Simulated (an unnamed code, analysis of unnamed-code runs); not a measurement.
## The complex V_Al-H2 in AlAs (F-43m) at charge −1

Wanted: the geometry of V_Al-H2 at charge −1 in AlAs (F-43m), and the states that it brings. We take a cell of 54 host atoms with 1 Al taken out and 2 H put in.

Calculated with the unnamed code; plane-wave PAW DFT, PBE; relaxation and single points of a defect supercell at fixed charge in a uniform background.

**1. Set-up**

The cell holds 55 atoms: 26 Al, 27 As and 2 H. Cell: a = 12.150 Å, b = 12.150 Å, c = 12.150 Å, α = 60.0°, β = 60.0°, γ = 60.0°. It derives from AlAs (space group F-43m). Nearest the centre at fractional (0.333, 0.667, 0.667): H54 at 0.97 Å, H55 at 0.97 Å, As30 at 2.48 Å, As34 at 2.48 Å, As18 at 2.48 Å, As35 at 2.48 Å, Al23 at 4.05 Å, Al31 at 4.05 Å. The cell carries charge −1.

The host's dielectric constants go in as inputs: 9.51 for the electrons alone, 11.54 with the ions, computed on the host (DFPT, PBEsol, on the r2SCAN cell), and a cell off the functional's own equilibrium shifts the ionic part.

The cell's shortest repeat is 12.2 Å.

**2. Relaxation, PBE**

Each atom starts 0.05 Å or so off its site in a random direction: a symmetric start keeps its symmetry, and would miss off-centre moves and Jahn–Teller distortions. Forces are taken at the zone centre alone. The cell holds 1 electron more than the neutral one, with a uniform background that keeps it neutral on the whole.

The input, qm1.relax_smeared/input.yaml:

```yaml
crystal:
  lattice:
    - [0.0, 8.59147359, 8.59147359]
    - [8.59147359, 0.0, 8.59147359]
    - [8.59147359, 8.59147359, 0.0]
  atoms:
    - { symbol: Al, position: [0.0, 0.0, 0.0] }
    - { symbol: As, position: [0.08333333, 0.08333333, 0.08333333] }
    - { symbol: Al, position: [0.0, 0.0, 0.33333333] }
    - { symbol: As, position: [0.08333333, 0.08333333, 0.41666667] }
    - { symbol: Al, position: [0.0, 0.0, 0.66666667] }
    - { symbol: As, position: [0.08333333, 0.08333333, 0.75] }
    - { symbol: Al, position: [0.0, 0.33333333, 0.0] }
    - { symbol: As, position: [0.08333333, 0.41666667, 0.08333333] }
    - { symbol: Al, position: [0.0, 0.33333333, 0.33333333] }
    - { symbol: As, position: [0.08333333, 0.41666667, 0.41666667] }
    - { symbol: Al, position: [0.0, 0.33333333, 0.66666667] }
    - { symbol: As, position: [0.08333333, 0.41666667, 0.75] }
    - { symbol: Al, position: [0.0, 0.66666667, 0.0] }
    - { symbol: As, position: [0.08333333, 0.75, 0.08333333] }
    - { symbol: Al, position: [0.0, 0.66666667, 0.33333333] }
    - { symbol: As, position: [0.08333333, 0.75, 0.41666667] }
    - { symbol: Al, position: [0.0, 0.66666667, 0.66666667] }
    - { symbol: As, position: [0.08333333, 0.75, 0.75] }
    - { symbol: Al, position: [0.33333333, 0.0, 0.0] }
    - { symbol: As, position: [0.41666667, 0.08333333, 0.08333333] }
    - { symbol: Al, position: [0.33333333, 0.0, 0.33333333] }
    - { symbol: As, position: [0.41666667, 0.08333333, 0.41666667] }
    - { symbol: Al, position: [0.33333333, 0.0, 0.66666667] }
    - { symbol: As, position: [0.41666667, 0.08333333, 0.75] }
    - { symbol: Al, position: [0.33333333, 0.33333333, 0.0] }
    - { symbol: As, position: [0.41666667, 0.41666667, 0.08333333] }
    - { symbol: Al, position: [0.33333333, 0.33333333, 0.33333333] }
    - { symbol: As, position: [0.41666667, 0.41666667, 0.41666667] }
    - { symbol: Al, position: [0.33333333, 0.33333333, 0.66666667] }
    - { symbol: As, position: [0.41666667, 0.41666667, 0.75] }
    - { symbol: Al, position: [0.33333333, 0.66666667, 0.0] }
    - { symbol: As, position: [0.41666667, 0.75, 0.08333333] }
    - { symbol: Al, position: [0.33333333, 0.66666667, 0.33333333] }
    - { symbol: As, position: [0.41666667, 0.75, 0.41666667] }
    - { symbol: As, position: [0.41666667, 0.75, 0.75] }
    - { symbol: Al, position: [0.66666667, 0.0, 0.0] }
    - { symbol: As, position: [0.75, 0.08333333, 0.08333333] }
    - { symbol: Al, position: [0.66666667, 0.0, 0.33333333] }
    - { symbol: As, position: [0.75, 0.08333333, 0.41666667] }
    - { symbol: Al, position: [0.66666667, 0.0, 0.66666667] }
    - { symbol: As, position: [0.75, 0.08333333, 0.75] }
    - { symbol: Al, position: [0.66666667, 0.33333333, 0.0] }
    - { symbol: As, position: [0.75, 0.41666667, 0.08333333] }
    - { symbol: Al, position: [0.66666667, 0.33333333, 0.33333333] }
    - { symbol: As, position: [0.75, 0.41666667, 0.41666667] }
    - { symbol: Al, position: [0.66666667, 0.33333333, 0.66666667] }
    - { symbol: As, position: [0.75, 0.41666667, 0.75] }
    - { symbol: Al, position: [0.66666667, 0.66666667, 0.0] }
    - { symbol: As, position: [0.75, 0.75, 0.08333333] }
    - { symbol: Al, position: [0.66666667, 0.66666667, 0.33333333] }
    - { symbol: As, position: [0.75, 0.75, 0.41666667] }
    - { symbol: Al, position: [0.66666667, 0.66666667, 0.66666667] }
    - { symbol: As, position: [0.75, 0.75, 0.75] }
    - { symbol: H, position: [0.365806, 0.699139, 0.569249] }
    - { symbol: H, position: [0.365806, 0.569249, 0.699139] }
  host:
    repeats: [3, 3, 3]
    atoms:
      - { symbol: Al, position: [0.0, 0.0, 0.0] }
      - { symbol: As, position: [0.25, 0.25, 0.25] }
total_charge: -1
basis:
  ecutwfc: 420
  xc_grid: 2
hamiltonian:
  xc: pbe
  pseudopotentials: { kind: paw, paw: { folder: soft_1 } }
kpoints:
  mp_grid: { grid: [1, 1, 1] }
scf:
  occupations: { method: fermi_dirac, width: 0.01 }
  max_iter: 100
output:
  forces: true
  charged_corrections:
    epsilon: 9.51
    static_epsilon: 11.54
    defect_position: [0.333333, 0.666667, 0.666667]
relax:
  f_tol: 0.01
  max_steps: 80
  random_displacement: { amplitude: 0.05, seed: 2476 }
checkpoint:
  write: "../qm1.relax_smeared.run"
  compress: false
  write_wavefunctions: true
  write_every: 100000
```

Launch:

```console
> dft run input.yaml --threads 4 --pin off --max-ram 7536MiB --backend cpu --events-out ev --progress --plain --runs-dir out
```

Numbers of over 12 decimals in the logs are rounded to 6 here.

Output:

```text
[... repeated set-up lines and file paths are left out, and long positions are rounded to six places ...]
Engine: dft, aarch64-unknown-linux-gnu
Pseudopotentials: kind: paw
Pseudopotential: Al, paw, valence charge 3, recommended cutoff 420 eV (normal), soft_1/Al.paw
Pseudopotential: As, paw, valence charge 15, recommended cutoff 420 eV (normal), soft_1/As.paw
Pseudopotential: H, paw, valence charge 1, recommended cutoff 420 eV (normal), soft_1/H.paw
Functional definition: PBE
  parameter kappa = 0.804
  parameter beta = 0.066725
  exchange = pbe_x(kappa = kappa, mu = beta*pi^2/3)
  correlation = pbe_c(beta = beta)
Crystal: 55 atoms, lattice volume = 1268.332 Å³
Basis set: ecut = 420 eV, 24933 PW (Γ), exchange–correlation on 180×180×180 points (8 copies of the dense FFT grid, shifted against one another)
Bands: 298, of which v1, the nominal top of the filled ones, is band 243 counted from 1 (242 counted from 0)
Symmetry: 1 space group operations
k-points: 1
Non-local potential: Al, projectors of the file, l = 0: 2, l = 1: 2, l = 2: 1
Non-local potential: As, projectors of the file, l = 0: 2, l = 1: 2, l = 2: 3, l = 3: 1
Non-local potential: H, projectors of the file, l = 0: 2, l = 1: 1
PAW form: soft (Blöchl's): semilocal exchange-correlation on the pseudo side does not see the compensation charge
PAW one-centre angular grid: Al, 110 points (default); XC on 64 Gauss nodes
PAW one-centre angular grid: As, 590 points (default); XC on 64 Gauss nodes
PAW one-centre angular grid: H, 110 points (default); XC on 64 Gauss nodes
Initial density: superposition of atomic densities (chi_scale 0.1, normalization cell, long waves kept (reshape's long-wave potential 0.08 eV rms))
Initial wavefunctions: pseudopotential atomic-orbital guess
Functional: x = pbe(κ = 0.804, μ = 0.219515), c = pbe(β = 0.066725)
SCF iter   1: F=—  HF=-145132.279495 eV  |F-HF|=—  |Δ(HF+E_count)|=         —  Δρ=3.93e-2  dr2=2.21e1  ethr=3.10e-3  ⟨swp⟩=6.0  Hψ=1088  notcnv=0  defer=15
preconditioner: auto → Resta (q_TF=auto, 2.325 Å⁻¹)  ε∞=4.5  [insulator: Δε(μ)=1.140 eV  Ē_g=8.187 eV  σ=0.010 eV  W_gap=1.00  n_scr=282 (ndim 8)  ℏωp=15.3 eV  f_vac=0.000  D(μ)=0.00/eV (n_scr^D=0)  ε∞_Penn≈4.5]
SCF iter   2: F=—  HF=-145129.372424 eV  |F-HF|=—  |Δ(HF+E_count)|=    2.91e0  Δρ=2.35e-2  dr2=7.67e0  ethr=3.10e-3  ⟨swp⟩=2.0  Hψ=351  notcnv=0  defer=45
SCF iter   3: F=—  HF=-145128.158426 eV  |F-HF|=—  |Δ(HF+E_count)|=    1.21e0  Δρ=3.16e-3  dr2=1.72e-1  ethr=1.58e-3  ⟨swp⟩=3.0  Hψ=341  notcnv=0  defer=48
SCF iter   4: F=—  HF=-145128.126941 eV  |F-HF|=—  |Δ(HF+E_count)|=   3.15e-2  Δρ=1.76e-3  dr2=4.67e-2  ethr=3.55e-5  ⟨swp⟩=3.0  Hψ=586  notcnv=0  defer=48
SCF iter   5: F=—  HF=-145128.172063 eV  |F-HF|=—  |Δ(HF+E_count)|=   4.51e-2  Δρ=5.60e-4  dr2=6.22e-3  ethr=9.61e-6  ⟨swp⟩=5.0  Hψ=498  notcnv=0  defer=48
SCF iter   6: F=—  HF=-145128.182916 eV  |F-HF|=—  |Δ(HF+E_count)|=   1.09e-2  Δρ=1.16e-4  dr2=2.73e-4  ethr=1.28e-6  ⟨swp⟩=3.0  Hψ=379  notcnv=0  defer=48
SCF iter   7: F=—  HF=-145128.183665 eV  |F-HF|=—  |Δ(HF+E_count)|=   7.48e-4  Δρ=3.63e-5  dr2=2.46e-5  ethr=5.61e-8  ⟨swp⟩=2.0  Hψ=548  notcnv=0  defer=48
SCF iter   8: F=-145128.183669 eV  HF=-145128.183667 eV  |F-HF|=2.34e-6  |Δ(HF+E_count)|=   2.31e-6  Δρ=1.25e-5  dr2=2.18e-6  ethr=5.14e-10  ⟨swp⟩=3.0  Hψ=1157  notcnv=0
SCF 1 converged in 8 iterations: F = -145128.183669 eV  dr2 = 2.18e-6
  greatest PAW one-centre occupation: 0.999 electrons in one spin orbital (limit 2), on the As atom at site 33 (counted from 0), in its partial waves of l = 2
relax step   1: F+E_penalty+E_count = -145128.18366934 eV  Δ(F+E_penalty+E_count) = +0.000e0 eV  max|allowed force component| = 1.248e0 eV/Å  Δτ_max = 0.0000 Å  (8 SCF iters, dr2 threshold 2.50e-6 eV, accepted)
[... the SCF cycles and remarks between the steps are left out from here to the last step ...]
relax step   2: F+E_penalty+E_count = -145129.30681878 eV  Δ(F+E_penalty+E_count) = -1.123e0 eV  max|allowed force component| = 2.316e-1 eV/Å  Δτ_max = 0.1975 Å  (5 SCF iters, dr2 threshold 9.73e-5 eV, accepted)
relax step   3: F+E_penalty+E_count = -145129.41562405 eV  Δ(F+E_penalty+E_count) = -1.088e-1 eV  max|allowed force component| = 1.521e-1 eV/Å  Δτ_max = 0.1170 Å  (6 SCF iters, dr2 threshold 3.35e-6 eV, accepted)
relax step   4: F+E_penalty+E_count = -145129.43054297 eV  Δ(F+E_penalty+E_count) = -1.492e-2 eV  max|allowed force component| = 1.312e-1 eV/Å  Δτ_max = 0.0640 Å  (6 SCF iters, dr2 threshold 1.45e-6 eV, accepted)
relax step   5: F+E_penalty+E_count = -145129.43982558 eV  Δ(F+E_penalty+E_count) = -9.283e-3 eV  max|allowed force component| = 2.944e-2 eV/Å  Δτ_max = 0.0234 Å  (4 SCF iters, dr2 threshold 7.43e-6 eV, accepted)
SCF iter   1: F=—  HF=-145129.440305 eV  |F-HF|=—  |Δ(HF+E_count)|=         —  Δρ=2.76e-4  dr2=7.08e-4  ethr=1.49e-6  ⟨swp⟩=6.0  Hψ=699  notcnv=0  defer=48
SCF iter   2: F=—  HF=-145129.440248 eV  |F-HF|=—  |Δ(HF+E_count)|=   5.66e-5  Δρ=1.56e-4  dr2=2.33e-4  ethr=1.46e-7  ⟨swp⟩=1.0  Hψ=343  notcnv=0  defer=48
SCF iter   3: F=—  HF=-145129.440220 eV  |F-HF|=—  |Δ(HF+E_count)|=   2.78e-5  Δρ=1.56e-5  dr2=3.03e-6  ethr=4.79e-8  ⟨swp⟩=2.0  Hψ=357  notcnv=0  defer=48
SCF iter   4: F=—  HF=-145129.440448 eV  |F-HF|=—  |Δ(HF+E_count)|=   2.27e-4  Δρ=6.34e-6  dr2=5.80e-7  ethr=6.24e-10  ⟨swp⟩=2.0  Hψ=493  notcnv=0  defer=48
SCF iter   5: F=-145129.440448 eV  HF=-145129.440448 eV  |F-HF|=6.85e-8  |Δ(HF+E_count)|=   1.49e-8  Δρ=2.26e-6  dr2=8.84e-8  ethr=2.06e-11  ⟨swp⟩=3.0  Hψ=1039  notcnv=0
SCF 6 converged in 5 iterations: F = -145129.440448 eV  dr2 = 8.84e-8
relax step   6: F+E_penalty+E_count = -145129.44044794 eV  Δ(F+E_penalty+E_count) = -6.224e-4 eV  max|allowed force component| = 9.211e-3 eV/Å  Δτ_max = 0.0123 Å  (5 SCF iters, accepted)
NSCF: frozen V_eff on 1 k-points
the band table was solved once a step of the walk had ended and its energy, with any forces and stress, was formed, with the checks that follow a solve (1125 applications of the Hamiltonian). They found nothing against the state; [...]
SCF converged after 5 iterations
Free energy (F): -145129.440448 eV
Harris-Foulkes:  -145129.440448 eV  (|F-HF|=6.85e-8)
Internal energy: -145129.440448 eV  (E = F + TS)
E sigma→0 (E₀):  -145129.440448 eV
Fermi energy:    6.865459 eV
--- Per-component energies (eV) ---
  E_band       = -7448.942383
  E_kinetic    = 3288.195806
  E_local      = -65251.453594  (includes V_loc(G=0)·N_el)
  E_nonlocal   = -10359.763085
  E_hartree    = 35396.670786
  E_xc         = -2908.398066
  E_vxc        = -2785.529635  (∫ρ·V_xc dr)
  E_paw        = -66574.749462  (= ΣΔE_a)
  E_vpaw       = -3133.732331  (= ΣTr[D̂ρ^β])
  E_aug_tail   = -0.002096  (compensation charges beyond the density's cutoff)
  E_ewald      = -38719.940737
  E_smearing   = -0.000000  (= −TS)
  E_closure    = -0.000000  (closes the sum)
  E_deformation_potential = -12.096925  (in the stress; not in F)
  Σ components = -145129.440448   (vs F -145129.440448, Δ=0.00e0)
--- Forces (eV/Å), atoms counted from 1 ---
  atom   1  Al    -0.00302886    -0.00062655    -0.00007565
  atom   2  As     0.00071563     0.00001070    -0.00004752
  [... 15 atoms left out ...]
  atom  18  As    -0.00182870    -0.00092257     0.00161752
  [... 4 atoms left out ...]
  atom  23  Al     0.00047863    -0.00069380    -0.00052939
  [... 1 atom left out ...]
  atom  25  Al     0.00260982     0.00205197    -0.00157240
  [... 4 atoms left out ...]
  atom  30  As     0.00296640    -0.00859596     0.00921057
  atom  31  Al     0.00186751     0.00017597    -0.00077292
  [... 2 atoms left out ...]
  atom  34  As     0.00229321     0.00853610    -0.00629044
  atom  35  As    -0.00049312     0.00039381    -0.00190753
  [... 16 atoms left out ...]
  atom  52  Al    -0.00100799     0.00181897     0.00097775
  [... 1 atom left out ...]
  atom  54  H     -0.00472970    -0.00884617     0.00882079
  atom  55  H     -0.00329301     0.00672903    -0.00645224
  max |Σ_I F_I| component: 3.35e-5 eV/Å
--- Charged-cell corrections in eV (Makov–Payne, q = -1.000 e, ε = 11.540) ---
  F (periodic)     = -145129.440448  (uncorrected; the corrections below are reported, never added to it)
  E_corr1          = +0.166473  (monopole, q²α_M/2εL)
  F Makov-Payne    = -145129.273975  (F + E_corr1; no measured alignment; for a localised charge, not one spread in a band: unchecked)
  no potential alignment in this run, which stands beside a crystal: run the host's input off dft write-host-input, and read the two finished runs by dft place-levels (neither reads a slab, a wire or a sheet, whose cell leaves a vacuum)
--- Band table (eV) ---
  k-point 0: bands = ["-28.9945", "-28.9942", "-28.9469", "-28.9469", [... 290 left out ...] "11.0117", "11.7418", "11.7935", "11.8453"]
--- Relaxed structure (6 steps of the walk, 6 accepted, 0 SCFs on fresh bases) ---
  F+E_penalty+E_count = -145129.44044794 eV   max|allowed force component| = 9.211e-3 eV/Å
  atoms:
    - { symbol: Al, position: [-0.000255, -0.000167, -2.8460018809678677e-5] }
    - { symbol: As, position: [0.080698, 0.084923, 0.085054] }
    [... 15 atoms left out ...]
    - { symbol: As, position: [0.098205, 0.744009, 0.744201] }
    [... 4 atoms left out ...]
    - { symbol: Al, position: [0.335390, -0.012299, 0.674297] }
    [... 1 atom left out ...]
    - { symbol: Al, position: [0.329161, 0.332113, 0.008826] }
    [... 4 atoms left out ...]
    - { symbol: As, position: [0.425163, 0.387615, 0.761339] }
    - { symbol: Al, position: [0.335399, 0.674230, -0.012274] }
    [... 2 atoms left out ...]
    - { symbol: As, position: [0.425089, 0.761202, 0.387837] }
    - { symbol: As, position: [0.412890, 0.744085, 0.744091] }
    [... 16 atoms left out ...]
    - { symbol: Al, position: [0.655023, 0.673490, 0.673571] }
    [... 1 atom left out ...]
    - { symbol: H, position: [0.372917, 0.713721, 0.539641] }
    - { symbol: H, position: [0.373012, 0.539406, 0.713841] }
```

Run time: 89 s. Hardware: 4 threads of Arm Neoverse N1, shared host; peak memory 1.6 GiB.

The steps of the relaxation:

```
step  energy less that of the first step (eV)  largest force component (eV/Å)
   1                                   0.0000                          1.2477
   2                                  -1.1231                          0.2316
   3                                  -1.2320                          0.1521
   4                                  -1.2469                          0.1312
   5                                  -1.2562                          0.0294
   6                                  -1.2568                          0.0092
```

The atoms that moved most (Å, from the sites as typed, ahead of the random displacement, the mean shift of all atoms taken out):

```
atom      dx      dy      dz  length
 H55  -0.137   0.191  -0.191   0.303
 H54  -0.136  -0.191   0.190   0.301
As30  -0.159   0.173  -0.173   0.292
As34  -0.158  -0.173   0.172   0.291
As35  -0.108  -0.081  -0.080   0.157
As18  -0.108   0.081   0.080   0.157
Al31  -0.047  -0.085   0.086   0.130
 Al5  -0.047   0.085  -0.086   0.130
```

The largest force component ends at 0.0092 eV/Å, within the tolerance of 0.01 eV/Å. The energy fell by 1.26 eV, counted from the randomly displaced start.

The atoms nearest to the centre after the run:

```
atom  distance (Å)
 H54         1.261
 H55         1.264
As35         2.325
As18         2.333
As34         2.766
As30         2.768
Al31         3.960
Al23         3.960
 Al5         3.964
Al13         3.966
Al52         3.994
Al17         4.002
```

Neighbours of the added atoms: H54: As34 1.51, H55 2.12, As18 2.97 Å; H55: As30 1.51, H54 2.12, As18 2.97 Å.

[end of part 1 of 2]

[Logs are printed without paths, hosts, clocks, repeated set-up lines and the standing remarks that a program may print on its own settings, such as how far it seeks lower states.]

[Hosts, paths, dates, database ids (printed as entryN), source tags and the programs' standing remarks are cut or masked in the printed files.]

[A defect's name tells the site on which it was built; relaxed atoms can leave that site.]

[For some hosts the program warned that the k-mesh of the response run may be too coarse for force constants and the static dielectric constant; such warnings are not shown here.]
